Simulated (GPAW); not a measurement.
## GaP: converging an optical spectrum

Aim: the local-field cutoff that the static response and the spectrum of GaP need.

Program: GPAW 26.7.0. Level of theory: DFT, PBE, plane-wave PAW (GPAW data sets), scalar-relativistic, RPA, optical limit. Results are calculated unless marked as measured.

Most raw output is cut from this account.

**1. The starting structure**

The structure is cubic, space group F-43m (No. 216). The conventional cell has a = 5.451 Å, b = 5.451 Å, c = 5.451 Å, α = 90.00°, β = 90.00°, γ = 90.00°. Nearest to Ga lie 4 P at 2.36 Å. P has 4 Ga at 2.36 Å nearest. Farther neighbours are not listed.

**2. Ground state**

The self-consistent density comes first; it also tells whether there is a gap, which decides the occupations and the need for a Drude term.

The input, gs.py:

```python
from ase import Atoms
from ase.dft.bandgap import bandgap
from gpaw import GPAW, PW, FermiDirac

atoms = Atoms(['Ga', 'P'],
              cell=[[0.000000000000, 2.725250000000, 2.725250000000],
                    [2.725250000000, 0.000000000000, 2.725250000000],
                    [2.725250000000, 2.725250000000, 0.000000000000]],
              scaled_positions=[[0.000000000000, 0.000000000000, 0.000000000000],
                                [0.750000000000, 0.750000000000, 0.750000000000]],
              pbc=[True, True, True])
atoms.calc = GPAW(mode=PW(550), xc='PBE', kpts={'size': (8, 8, 8), 'gamma': True},
                  occupations=FermiDirac(0.05), maxiter=150, txt='gs.txt')
print('energy (eV)', atoms.get_potential_energy())
print('Fermi level (eV)', atoms.calc.get_fermi_level())
print('valence electrons', atoms.calc.get_number_of_electrons())
print('gap (eV)', bandgap(atoms.calc, output=None)[0])
print('direct gap (eV)', bandgap(atoms.calc, direct=True, output=None)[0])
atoms.calc.write('gs.gpw')
```

Launch:

```sh
$ OMP_NUM_THREADS=1 python gs.py
```

It took 5.4 s on 1 thread of Arm Neoverse V2, shared host; peak memory 0.14 GiB.

There is a gap, 1.67 eV on this mesh (points off the mesh can give less), so no carriers' term is needed.

**3. Bands for the response**

The response needs many more empty bands than the density does.

The input, nscf.py:

```python
from ase.dft.bandgap import bandgap
from gpaw import GPAW, FermiDirac

calc = GPAW('gs.gpw').fixed_density(kpts={'size': (13, 13, 13), 'gamma': True}, nbands=34, convergence={'bands': 28},
                                    occupations=FermiDirac(0.001), txt='nscf.txt')
print('gap (eV)', bandgap(calc, output=None)[0])
print('direct gap (eV)', bandgap(calc, direct=True, output=None)[0])
print('top band over the Fermi level (eV)', min(calc.get_eigenvalues(kpt=k)[27] for k in range(len(calc.get_ibz_k_points()))) - calc.get_fermi_level())
calc.write('full.gpw', mode='all')
```

Launch:

```sh
$ OMP_NUM_THREADS=1 python nscf.py
```

The job ended after 53 s (1 thread; peak memory 0.21 GiB).

**4. Dielectric function, RPA**

Transitions between filled and empty bands, summed over the zone, give the optical response, so mesh, band count and broadening shape it.

The induced potential is part of this response.

The input, df.py:

```python
from gpaw.response.df import DielectricFunction

df = DielectricFunction('full.gpw', frequencies={'type': 'nonlinear', 'domega0': 0.03, 'omega2': 8},
                        ecut=70,
                        eta=0.12,
                        nbands=28,
                        txt='df.txt')
for direction in ['x']:
    df.get_dielectric_function(xc='RPA', direction=direction, filename=f'df_{direction}.csv')
```

Launch:

```sh
$ OMP_NUM_THREADS=1 python df.py
```

The job ended after 6.8 s (1 thread; peak memory 0.27 GiB).

Values under the direct gap are tails of Lorentzian lines. The Im ε, E ∥ x by photon energy; read off at these points:

```tsv
photon energy (eV)	Im ε, E ∥ x
0.000	0
0.250	0.0300
0.500	0.0621
0.750	0.0988
1.000	0.144
1.250	0.206
1.500	0.309
1.750	0.612
2.000	0.924
2.250	1.34
2.500	2.96
2.750	6.73
2.859	10.1
3.000	7.39
3.250	8.92
3.500	10.2
3.750	10.00
4.000	14.0
4.250	17.9
4.500	21.1
4.750	13.7
5.000	18.5
5.077	19.6
5.250	14.1
5.500	9.27
5.750	8.88
6.000	7.60
6.250	5.86
6.500	7.81
6.656	8.99
6.750	7.83
7.000	4.44
7.250	3.50
7.500	3.57
7.750	3.48
8.000	2.60
8.250	2.40
8.500	2.33
8.750	2.57
9.000	2.39
9.250	2.19
9.500	1.85
9.750	1.60
10.000	1.65
10.250	1.88
10.500	1.40
10.750	1.06
11.000	1.30
11.250	1.11
11.500	1.01
11.750	0.879
12.000	0.845
12.250	0.683
12.500	0.765
12.750	0.693
13.000	0.597
13.250	0.511
13.500	0.565
13.750	0.532
```

**5. Local-field cutoff**

This series holds local fields. The dielectric matrix grows with this cutoff, and its cost grows faster.

Edit df.py of step 4 so:

```diff
@@ -3,3 +3,3 @@
 df = DielectricFunction('full.gpw', frequencies={'type': 'nonlinear', 'domega0': 0.03, 'omega2': 8},
-                        ecut=70,
+                        ecut=20,
                         eta=0.12,
```

The other runs of the series differ from it in this setting alone.

```tsv
local-field cutoff	electronic dielectric constant ε∞, mean over x, y and z (by symmetry where fewer were run)	against the last (%)	main peak (eV)	curve against the last (%)	time	memory (GiB)
20 eV	9.872	+5.28	4.45	8.6	59 s	0.2
35 eV	9.782	+4.32	4.45	7.3	59 s	0.2
50 eV	9.632	+2.72	4.46	4.2	59 s	0.22
70 eV	9.401	+0.26	4.46	0.4	60 s	0.27
90 eV	9.398	+0.23	4.46	0.4	60 s	0.29
110 eV	9.381	+0.05	4.46	0.1	62 s	0.46
140 eV	9.377	+0.01	4.46	0.0	66 s	0.79
180 eV	9.377	+0.00	4.46	0.0	72 s	1.3
230 eV	9.376	+0.00	4.46	0.0	90 s	2.5
```

The curve's departure is the area between Im ε of a run and of the last, over the area under the last, as far as both reach. Times are for 1 thread of Arm Neoverse V2, shared host, the bands' step included.

The runs together. Im ε against photon energy; read off at these points:

```tsv
photon energy (eV)	20 eV	90 eV	230 eV
0.000	0	0	0
0.250	0.0332	0.0300	0.0299
0.500	0.0686	0.0621	0.0618
0.750	0.109	0.0987	0.0983
1.000	0.160	0.144	0.143
1.250	0.229	0.206	0.205
1.500	0.343	0.309	0.308
1.750	0.677	0.611	0.609
2.000	1.03	0.923	0.919
2.250	1.52	1.34	1.33
2.500	3.38	2.96	2.95
2.750	7.93	6.72	6.67
2.859	11.6	10.1	10.1
3.000	8.42	7.38	7.34
3.250	10.4	8.91	8.86
3.500	11.9	10.2	10.1
3.750	11.6	10.00	9.93
4.000	16.1	14.0	13.9
4.250	19.6	17.9	17.8
4.500	21.7	21.1	21.1
4.750	14.6	13.7	13.7
5.000	18.7	18.5	18.5
5.077	18.8	19.5	19.5
5.250	12.7	14.1	14.2
5.500	8.58	9.27	9.30
5.750	8.56	8.88	8.89
6.000	7.22	7.60	7.61
6.250	5.73	5.86	5.86
6.500	7.70	7.81	7.81
6.602	8.39	8.77	8.78
6.750	7.07	7.83	7.88
7.000	4.11	4.44	4.46
7.250	3.23	3.50	3.52
7.500	3.34	3.57	3.58
7.750	3.20	3.48	3.50
8.000	2.44	2.60	2.61
8.250	2.25	2.40	2.41
8.500	2.20	2.32	2.33
8.750	2.43	2.57	2.58
9.000	2.31	2.39	2.40
9.250	2.07	2.19	2.20
9.500	1.77	1.85	1.85
9.750	1.53	1.60	1.60
10.000	1.60	1.65	1.65
10.250	1.82	1.88	1.88
10.500	1.35	1.40	1.41
10.750	1.03	1.06	1.06
11.000	1.29	1.30	1.30
11.250	1.09	1.11	1.11
11.500	0.978	1.00	1.01
11.750	0.863	0.879	0.879
12.000	0.822	0.846	0.847
12.250	0.666	0.683	0.684
12.500	0.743	0.765	0.766
12.750	0.678	0.693	0.694
13.000	0.581	0.598	0.599
13.250	0.503	0.511	0.512
13.500	0.559	0.565	0.566
13.750	0.522	0.532	0.533
```

From 70 eV on, the result stays within 1 % of the last run, at 66 % of its time. The whole curve is within 5 % from 50 eV on.

**6. Results**

| Quantity | Value |
| --- | --- |
| local-field cutoff | 70 eV (9.401, 60 s) |

**Reading.** Settings that hold the static response within 1 %: local-field cutoff: 70 eV. The cheapest run is off by 5.3 %. For the whole curve within 5 %: local-field cutoff: 50 eV. The other settings weren't varied here. Convergence concerns the numerics only. Excitons and phonon-assisted transitions are missing; PBE gaps are as a rule too small, which pulls the onset down and ε∞ up. The sum runs over mesh points, so small or evenly spaced maxima can still be ripples of the mesh.

[Machine, clock and banner lines and Python warnings are left out of the logs.]

[Logs are printed without paths, hosts, clocks, repeated set-up lines and the standing remarks that a program may print on its own settings, such as how far it seeks lower states.]

[Hosts, paths, dates, database ids (printed as entryN), source tags and the programs' standing remarks are cut or masked in the printed files.]
